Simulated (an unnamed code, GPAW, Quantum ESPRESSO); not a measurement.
# Angle-resolved view of the (100) face of bcc K (4-atom slab), part 3 of 7

Aim: the bands that angle-resolved photoemission would see on the (100) face of bcc K (4-atom slab), and the vacuum level.

unnamed code, Quantum ESPRESSO 7.5 and GPAW 26.7.0; DFT, LDA, plane-wave PAW, default files, scalar-relativistic (the session's first sound run).

So far, work function, upper face (eV): step 3 (relaxing the atoms) 2.42; step 4 (bands by layer) 2.39.

### Step 5. Quantum ESPRESSO: self-consistent run

This step: DFT, LDA, plane waves, ultrasoft GBRV pseudopotentials, scalar-relativistic (Quantum ESPRESSO 7.5).

The main run's cell is run in Quantum ESPRESSO, with other potentials, to see which digits hang on the program.

scf.in reads:

```
&control
  calculation = 'scf'
  prefix = 'pes'
  outdir = './tmp'
  pseudo_dir = './pp'
  tprnfor = .true.
/
&system
  ibrav = 0
  nat = 4
  ntyp = 1
  ecutwfc = 40.0
  ecutrho = 200.0
  occupations = 'smearing'
  nbnd = 35
  smearing = 'fd'
  degauss = 0.00367
/
&electrons
  conv_thr = 2.4e-08
  mixing_beta = 0.3
  electron_maxstep = 120
  mixing_mode = 'local-TF'
/
ATOMIC_SPECIES
K 39.0983 k_lda_v1.4.uspp.F.UPF
CELL_PARAMETERS angstrom
 5.225000000 0.000000000 0.000000000
 0.000000000 5.225000000 0.000000000
 0.000000000 0.000000000 20.837500000
ATOMIC_POSITIONS crystal
K 1.000000000 1.000000000 0.677778210
K 0.500000000 0.500000000 0.562687463
K 1.000000000 1.000000000 0.437312537
K 0.500000000 0.500000000 0.322221790
K_POINTS automatic
8 8 1 0 0 0
```

Run with:

```console
OMP_NUM_THREADS=1 mpirun -n 4 pw.x -nk 4 -in scf.in > scf.out
```

The program printed:

```text
Program PWSCF v.7.5 starts

     This program is part of the open-source Quantum ESPRESSO suite
     for quantum simulation of materials; please cite
         "P. Giannozzi et al., J. Phys.:Condens. Matter 21 395502 (2009);
         "P. Giannozzi et al., J. Phys.:Condens. Matter 29 465901 (2017);
         "P. Giannozzi et al., J. Chem. Phys. 152 154105 (2020);
          URL
     in publications or presentations arising from this work. More details at

     Parallel version (MPI & OpenMP), running on       4 processor cores
     Number of MPI processes:                 4
     Threads/MPI process:                     1

     MPI processes distributed on     1 nodes
     197196 MiB available memory on the printing compute node when the environment starts

     Current dimensions of program PWSCF are:
     Max number of different atomic species (ntypx) = 10
     Max number of k-points (npk) =  40000
     Max angular momentum in pseudopotentials (lmaxx) =  4
     Message from routine setup:
     using ibrav=0 with symmetry is DISCOURAGED, use correct ibrav instead

     K-points division:     npool     =       4
     Subspace diagonalization in iterative solution of the eigenvalue problem:
     a serial algorithm will be used

     G-vector sticks info
     --------------------
     sticks:   dense  smooth     PW     G-vecs:    dense   smooth      PW
     Sum        1565    1237    357               183405   131027   20161

     Using Slab Decomposition

     bravais-lattice index     =            0
     lattice parameter (alat)  =       9.8738  a.u.
     unit-cell volume          =    3838.9708 (a.u.)^3
     number of atoms/cell      =            4
     number of atomic types    =            1
     number of electrons       =        36.00
     number of Kohn-Sham states=           35
     kinetic-energy cutoff     =      40.0000  Ry
     charge density cutoff     =     200.0000  Ry
     scf convergence threshold =      2.4E-08
     mixing beta               =       0.3000
     number of iterations used =            8  local-TF  mixing
     Exchange-correlation=  SLA  PZ   NOGX NOGC
                           (   1   1   0   0   0   0   0)

     celldm(1)=   9.873819  celldm(2)=   0.000000  celldm(3)=   0.000000
     celldm(4)=   0.000000  celldm(5)=   0.000000  celldm(6)=   0.000000

     crystal axes: (cart. coord. in units of alat)
               a(1) = (   1.000000   0.000000   0.000000 )
               a(2) = (   0.000000   1.000000   0.000000 )
               a(3) = (   0.000000   0.000000   3.988038 )

     reciprocal axes: (cart. coord. in units 2 pi/alat)
               b(1) = (  1.000000  0.000000  0.000000 )
               b(2) = (  0.000000  1.000000  0.000000 )
               b(3) = (  0.000000  0.000000  0.250750 )

     PseudoPot. # 1 for K  read from file:
     ./pp/k_lda_v1.4.uspp.F.UPF
     Pseudo is Ultrasoft + core correction, Zval =  9.0
     Generated by new atomic code, or converted to UPF format
     Using radial grid of  841 points,  6 beta functions with:
                l(1) =   0
                l(2) =   0
                l(3) =   1
                l(4) =   1
                l(5) =   2
                l(6) =   2
     Q(r) pseudized with  6 coefficients,  rinner =    1.500   1.500   1.500
                                                       1.500   1.500

     atomic species   valence    mass     pseudopotential
     K                 9.00    39.09830     K ( 1.00)

     16 Sym. Ops., with inversion, found ( 8 have fractional translation)

   Cartesian axes

     site n.     atom                  positions (alat units)
         1        K      tau(   1) = (   1.0000000   1.0000000   2.7030054  )
         2        K      tau(   2) = (   0.5000000   0.5000000   2.2440191  )
         3        K      tau(   3) = (   1.0000000   1.0000000   1.7440191  )
         4        K      tau(   4) = (   0.5000000   0.5000000   1.2850328  )

     number of k points=    15  Fermi-Dirac smearing, width (Ry)=  0.0037
                       cart. coord. in units 2pi/alat
        k(    1) = (   0.0000000   0.0000000   0.0000000), wk =   0.0312500
        k(    2) = (   0.0000000   0.1250000   0.0000000), wk =   0.1250000
        k(    3) = (   0.0000000   0.2500000   0.0000000), wk =   0.1250000
        k(    4) = (   0.0000000   0.3750000   0.0000000), wk =   0.1250000
        k(    5) = (   0.0000000  -0.5000000   0.0000000), wk =   0.0625000
        k(    6) = (   0.1250000   0.1250000   0.0000000), wk =   0.1250000
        k(    7) = (   0.1250000   0.2500000   0.0000000), wk =   0.2500000
        k(    8) = (   0.1250000   0.3750000   0.0000000), wk =   0.2500000
        k(    9) = (   0.1250000  -0.5000000   0.0000000), wk =   0.1250000
        k(   10) = (   0.2500000   0.2500000   0.0000000), wk =   0.1250000
        k(   11) = (   0.2500000   0.3750000   0.0000000), wk =   0.2500000
        k(   12) = (   0.2500000  -0.5000000   0.0000000), wk =   0.1250000
        k(   13) = (   0.3750000   0.3750000   0.0000000), wk =   0.1250000
        k(   14) = (   0.3750000  -0.5000000   0.0000000), wk =   0.1250000
        k(   15) = (  -0.5000000  -0.5000000   0.0000000), wk =   0.0312500

     Dense  grid:   183405 G-vectors     FFT dimensions: (  48,  48, 180)

     Smooth grid:   131027 G-vectors     FFT dimensions: (  40,  40, 160)

     Initial potential from superposition of free atoms

     starting charge      33.9888, renormalised to      36.0000

     negative rho (up, down):  1.642E-04 0.000E+00
     Starting wfcs are   32 randomized atomic wfcs +    3 random wfcs

     Self-consistent Calculation

     iteration #  1     ecut=    40.00 Ry     beta= 0.30
     Davidson diagonalization with overlap
     ethr =  1.00E-02,  avg # of iterations = 10.4

     negative rho (up, down):  4.462E-03 0.000E+00

     total energy              =    -228.08287866 Ry
     estimated scf accuracy    <       0.93051190 Ry

     iteration #  2     ecut=    40.00 Ry     beta= 0.30
     Davidson diagonalization with overlap
     ethr =  2.58E-03,  avg # of iterations =  1.3

     negative rho (up, down):  3.177E-02 0.000E+00

     total energy              =    -227.67582636 Ry
     estimated scf accuracy    <       0.63000453 Ry

     iteration #  3     ecut=    40.00 Ry     beta= 0.30
[...]
negative rho (up, down):  1.224E-03 0.000E+00

     total energy              =    -227.80897258 Ry
     estimated scf accuracy    <       0.00159035 Ry

     iteration # 10     ecut=    40.00 Ry     beta= 0.30
     Davidson diagonalization with overlap
     ethr =  8.96E-07,  avg # of iterations =  3.5

     negative rho (up, down):  6.821E-04 0.000E+00

     total energy              =    -227.80886441 Ry
     estimated scf accuracy    <       0.00051462 Ry

     iteration # 11     ecut=    40.00 Ry     beta= 0.30
     Davidson diagonalization with overlap
     ethr =  8.96E-07,  avg # of iterations =  2.4

     negative rho (up, down):  6.258E-08 0.000E+00

     total energy              =    -227.80876619 Ry
     estimated scf accuracy    <       0.00019530 Ry

     iteration # 12     ecut=    40.00 Ry     beta= 0.30
     Davidson diagonalization with overlap
     ethr =  5.42E-07,  avg # of iterations =  2.7

     total energy              =    -227.80879749 Ry
     estimated scf accuracy    <       0.00000862 Ry

     iteration # 13     ecut=    40.00 Ry     beta= 0.30
     Davidson diagonalization with overlap
     ethr =  2.39E-08,  avg # of iterations =  5.1

     total energy              =    -227.80881329 Ry
     estimated scf accuracy    <       0.00000343 Ry

     iteration # 14     ecut=    40.00 Ry     beta= 0.30
     Davidson diagonalization with overlap
     ethr =  9.52E-09,  avg # of iterations =  1.5

     total energy              =    -227.80881315 Ry
     estimated scf accuracy    <       0.00000083 Ry

     iteration # 15     ecut=    40.00 Ry     beta= 0.30
     Davidson diagonalization with overlap
     ethr =  2.29E-09,  avg # of iterations =  4.3

     total energy              =    -227.80881341 Ry
     estimated scf accuracy    <       0.00000056 Ry

     iteration # 16     ecut=    40.00 Ry     beta= 0.30
     Davidson diagonalization with overlap
     ethr =  1.56E-09,  avg # of iterations =  2.0

     total energy              =    -227.80881359 Ry
     estimated scf accuracy    <       0.00000018 Ry

     iteration # 17     ecut=    40.00 Ry     beta= 0.30
     Davidson diagonalization with overlap
     ethr =  5.10E-10,  avg # of iterations =  1.9

     total energy              =    -227.80881356 Ry
     estimated scf accuracy    <       0.00000006 Ry

     iteration # 18     ecut=    40.00 Ry     beta= 0.30
     Davidson diagonalization with overlap
     ethr =  1.62E-10,  avg # of iterations =  4.1

     End of self-consistent calculation

          k = 0.0000 0.0000 0.0000 ( 16343 PWs)   bands (ev):

   -32.4368 -32.4368 -32.1224 -32.1178 -16.1102 -16.1096 -16.0878 -16.0878
   -16.0874 -16.0874 -15.8077 -15.7953 -15.7953 -15.7790 -15.7679 -15.7679
    -2.3156  -1.5917  -0.5346   0.4423   1.2177   1.4548   1.6998   2.0062
     2.4713   3.1011   3.1011   3.1205   3.2241   3.2241   3.4385   3.6269
     3.6269   3.9486   4.1696

          k = 0.0000 0.1250 0.0000 ( 16350 PWs)   bands (ev):

   -32.4367 -32.4367 -32.1222 -32.1180 -16.1102 -16.1095 -16.0895 -16.0895
   -16.0875 -16.0873 -15.8075 -15.7990 -15.7945 -15.7768 -15.7692 -15.7689
    -2.2165  -1.4975  -0.4503   0.5176   1.2664   1.2939   1.7468   1.8006
     2.5324   2.6862   3.0276   3.0551   3.1562   3.1767   3.4836   3.5165
     3.7082   3.7368   3.8014

          k = 0.0000 0.2500 0.0000 ( 16358 PWs)   bands (ev):

   -32.4366 -32.4366 -32.1216 -32.1184 -16.1103 -16.1094 -16.0941 -16.0940
   -16.0867 -16.0865 -15.8080 -15.8055 -15.7916 -15.7738 -15.7719 -15.7719
    -1.9243  -1.2206  -0.2042   0.6584   0.7440   1.2330   1.5171   1.9550
     2.0810   2.7022   2.8235   2.9550   3.0156   3.1270   3.3230   3.3324
     3.4218   3.4892   4.1193

          k = 0.0000 0.3750 0.0000 ( 16420 PWs)   bands (ev):

   -32.4365 -32.4365 -32.1208 -32.1190 -16.1103 -16.1099 -16.0986 -16.0985
   -16.0861 -16.0859 -15.8104 -15.8099 -15.7874 -15.7766 -15.7733 -15.7727
    -1.4545  -0.7783  -0.0993   0.1555   0.5647   1.0819   1.4168   1.8646
     2.1565   2.2845   2.8688   2.8952   2.9456   3.0204   3.2096   3.2928
     3.4877   3.5936   4.0681

          k = 0.0000-0.5000 0.0000 ( 16400 PWs)   bands (ev):

[...]
3.5134   3.5135   4.1502

          k = 0.1250 0.1250 0.0000 ( 16330 PWs)   bands (ev):

[...]
3.7867   3.8266   3.9212

          k = 0.1250 0.2500 0.0000 ( 16391 PWs)   bands (ev):

[...]
3.7249   3.7250   4.0884

          k = 0.1250 0.3750 0.0000 ( 16438 PWs)   bands (ev):

[...]
3.5935   3.8255   4.1566

          k = 0.1250-0.5000 0.0000 ( 16428 PWs)   bands (ev):

[...]
3.5385   3.5386   4.1190

          k = 0.2500 0.2500 0.0000 ( 16420 PWs)   bands (ev):

[...]
3.5952   3.6445   4.3056

          k = 0.2500 0.3750 0.0000 ( 16430 PWs)   bands (ev):

[...]
3.4510   3.5682   4.2755

          k = 0.2500-0.5000 0.0000 ( 16430 PWs)   bands (ev):

[...]
3.6456   3.6459   3.9283

          k = 0.3750 0.3750 0.0000 ( 16388 PWs)   bands (ev):

[...]
3.4806   3.6068   4.0302

          k = 0.3750-0.5000 0.0000 ( 16422 PWs)   bands (ev):

   -32.4363 -32.4363 -32.1196 -32.1196 -16.1077 -16.1077 -16.0996 -16.0996
   -16.0973 -16.0973 -15.8110 -15.8110 -15.7910 -15.7910 -15.7721 -15.7721
    -0.1013  -0.1013   0.5400   0.5400   1.0276   1.0276   1.3318   1.3318
     1.6362   1.6362   2.2009   2.2009   2.5772   2.5772   2.9395   2.9396
     3.7778   3.7779   3.8654

          k =-0.5000-0.5000 0.0000 ( 16404 PWs)   bands (ev):

   -32.4362 -32.4362 -32.1196 -32.1196 -16.1070 -16.1070 -16.0996 -16.0996
   -16.0992 -16.0992 -15.8111 -15.8111 -15.7917 -15.7917 -15.7724 -15.7724
     0.3121   0.3121   0.5363   0.5363   0.9865   0.9865   1.0479   1.0479
     1.7043   1.7043   2.3566   2.3566   2.3792   2.3792   2.7903   2.7903
     3.5414   3.5417   4.0582

     the Fermi energy is    -0.2284 ev

!    total energy              =    -227.80881359 Ry
     estimated scf accuracy    <          2.5E-09 Ry
     smearing contrib. (-TS)   =      -0.00189221 Ry
     internal energy E=F+TS    =    -227.80692138 Ry

     The total energy is F=E-TS. E is the sum of the following terms:
     one-electron contribution =    -460.84831719 Ry
     hartree contribution      =     228.83003757 Ry
     xc contribution           =     -35.07839877 Ry
     ewald contribution        =      39.28975700 Ry

     convergence has been achieved in  18 iterations

     Forces acting on atoms (cartesian axes, Ry/au):

     atom    1 type  1   force =     0.00000000    0.00000000    0.00013278
     atom    2 type  1   force =     0.00000000    0.00000000   -0.00216441
     atom    3 type  1   force =     0.00000000    0.00000000    0.00216441
     atom    4 type  1   force =     0.00000000    0.00000000   -0.00013278

     Total force =     0.003067     Total SCF correction =     0.000014

     XML data file, charge density, pseudopotentials, collected wavefunctions

     Called by init_run:

     Called by electrons:

     Called by c_bands:

     Called by *egterg:

     Called by h_psi:

     General routines

     Parallel routines

=------------------------------------------------------------------------------=
   JOB DONE.
=------------------------------------------------------------------------------=
```

Numbers from this step:

```yaml
free_energy: -3099.4968 eV
fermi_energy: -0.2284 eV
```

### Step 6. Quantum ESPRESSO: planar potential

pp.x writes the bare plus Hartree potential and average.x takes its planar mean, whose flat part in the vacuum is the vacuum level.

pp.in reads:

```
&inputpp
  prefix = 'pes'
  outdir = './tmp'
  filplot = 'v.dat'
  plot_num = 11
/
```

average.in reads:

```
1
v.dat
1.0
400
3
3.779
```

Run with:

```console
OMP_NUM_THREADS=1 pp.x -in pp.in > pp.out
OMP_NUM_THREADS=1 average.x < average.in > average.out
```

The program printed:

```text
[banner, memory and clock lines left out]
Program POST-PROC v.7.5 starts

          URL

     ./tmp/pes.save/

     IMPORTANT: XC functional enforced from input :
     Exchange-correlation= PZ
                           (   1   1   0   0   0   0   0)
     Any further DFT definition will be discarded
     Please, verify this is what you really want

     G-vector sticks info

     Calling punch_plot, plot_num =  11
     Writing data to file  v.dat
     Message from routine chdens:
     namelist plot not found or invalid, exiting
```

This step gave:

* work function, upper face: 2.396 eV
* work function, lower face: 2.396 eV

The planar mean, electrostatic potential oscillates, so the rows of the table below give means over windows of 1 Å about each position, cut where the curve ends. Its maxima inside the range that stand out by 2 % of the span (Å: eV): 7.9: 0.729, 10.4: 1.07, 12.9: 0.729. Its minima: 6.7: -4.85, 9.1: -4.66, 11.7: -4.66, 14.1: -4.85.

From the Fermi level. The planar mean, electrostatic potential by z; means over each step:

| z (Å) | planar mean, electrostatic potential (eV) |
| --- | --- |
| 0 | 2.40 |
| 1 | 2.39 |
| 2 | 2.39 |
| 3 | 2.37 |
| 4 | 2.26 |
| 5 | 1.83 |
| 6 | -0.584 |
| 7 | -2.98 |
| 8 | 0.406 |
| 9 | -3.33 |
| 10 | 0.168 |
| 11 | -0.515 |
| 12 | -2.86 |
| 13 | 0.396 |
| 14 | -3.49 |
| 15 | 0.205 |
| 16 | 1.95 |
| 17 | 2.29 |
| 18 | 2.37 |
| 19 | 2.39 |
| 20 | 2.39 |

(Continued in part 4 of 7.)

[Logs are printed without paths, hosts, clocks, repeated set-up lines and the standing remarks that a program may print on its own settings, such as how far it seeks lower states.]

[Hosts, paths, dates, database ids (printed as entryN), source tags and the programs' standing remarks are cut or masked in the printed files.]

[Maps of the electrostatic potential energy from the unnamed code leave out the sawtooth potential of an applied field or a dipole correction, so their vacuum need not be flat; work functions include it.]
